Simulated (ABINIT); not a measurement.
An input for ABINIT 10.8.3 (K2Se (Fm-3m)):

```
acell 3*1.0 Angstrom
rprim 
  0.000000000000 3.838000000000 3.838000000000
  3.838000000000 0.000000000000 3.838000000000
  3.838000000000 3.838000000000 0.000000000000
ntypat 2
znucl 19 34
natom 3
typat 1 1 2
xred 
  0.250000000000 0.250000000000 0.250000000000
  0.750000000000 0.750000000000 0.750000000000
  0.000000000000 0.000000000000 0.000000000000
pp_dirpath "pseudos"
pseudos "K.upf, Se.upf"
ecut 48
iscf -2
irdden 1
kptopt 0
nkpt 50
kpt 
  0.00000000 0.00000000 0.00000000
  0.06250000 0.00000000 0.06250000
  0.12500000 0.00000000 0.12500000
  0.18750000 0.00000000 0.18750000
  0.25000000 0.00000000 0.25000000
  0.31250000 0.00000000 0.31250000
  0.37500000 0.00000000 0.37500000
  0.43750000 0.00000000 0.43750000
  0.50000000 0.00000000 0.50000000
  0.51562500 0.03125000 0.51562500
  0.53125000 0.06250000 0.53125000
  0.54687500 0.09375000 0.54687500
  0.56250000 0.12500000 0.56250000
  0.57812500 0.15625000 0.57812500
  0.59375000 0.18750000 0.59375000
  0.60937500 0.21875000 0.60937500
  0.62500000 0.25000000 0.62500000
  0.37500000 0.37500000 0.75000000
  0.32812500 0.32812500 0.65625000
  0.28125000 0.28125000 0.56250000
  0.23437500 0.23437500 0.46875000
  0.18750000 0.18750000 0.37500000
  0.14062500 0.14062500 0.28125000
  0.09375000 0.09375000 0.18750000
  0.04687500 0.04687500 0.09375000
  0.00000000 0.00000000 0.00000000
  0.06250000 0.06250000 0.06250000
  0.12500000 0.12500000 0.12500000
  0.18750000 0.18750000 0.18750000
  0.25000000 0.25000000 0.25000000
  0.31250000 0.31250000 0.31250000
  0.37500000 0.37500000 0.37500000
  0.43750000 0.43750000 0.43750000
  0.50000000 0.50000000 0.50000000
  0.50000000 0.46875000 0.53125000
  0.50000000 0.43750000 0.56250000
  0.50000000 0.40625000 0.59375000
  0.50000000 0.37500000 0.62500000
  0.50000000 0.34375000 0.65625000
  0.50000000 0.31250000 0.68750000
  0.50000000 0.28125000 0.71875000
  0.50000000 0.25000000 0.75000000
  0.50000000 0.21875000 0.71875000
  0.50000000 0.18750000 0.68750000
  0.50000000 0.15625000 0.65625000
  0.50000000 0.12500000 0.62500000
  0.50000000 0.09375000 0.59375000
  0.50000000 0.06250000 0.56250000
  0.50000000 0.03125000 0.53125000
  0.50000000 0.00000000 0.50000000
istwfk *1
nband 28
nbdbuf 2
tolwfr 1e-08
nstep 40
prtwf 0
prtvol 0
indata_prefix "in"
outdata_prefix "out"
tmpdata_prefix "tmp"
```

```sh
OMP_NUM_THREADS=1 mpirun -n 8 abinit run.abi > log
```

Q: How long will it take on 8 MPI ranks of Arm Neoverse V1, shared host, and how much memory?

It took 77 s; on shared hardware allow 38 s to 2.6 min. Peak host memory was 0.93 GiB.

[Paths, hosts, dates, memory and timing lines, banners, echoed tables and standing remarks are left out of the program output.]

[Logs are printed without paths, hosts, clocks, repeated set-up lines and the standing remarks that a program may print on its own settings, such as how far it seeks lower states.]

[Runs of the session that timed out or met a known fault of the program may be left out.]

[Hosts, paths, dates, database ids (printed as entryN), source tags and the programs' standing remarks are cut or masked in the printed files.]

[G0W0 gaps are taken among the corrected bands and points alone; a level outside them can change the order at an edge.]

[Where the unnamed code stands beside ABINIT at settings called matched, ABINIT's density can come from a denser mesh and the files from another edition; pairs whose starting gaps differed by over 0.03 eV were left out, so agreement reads better than it is.]
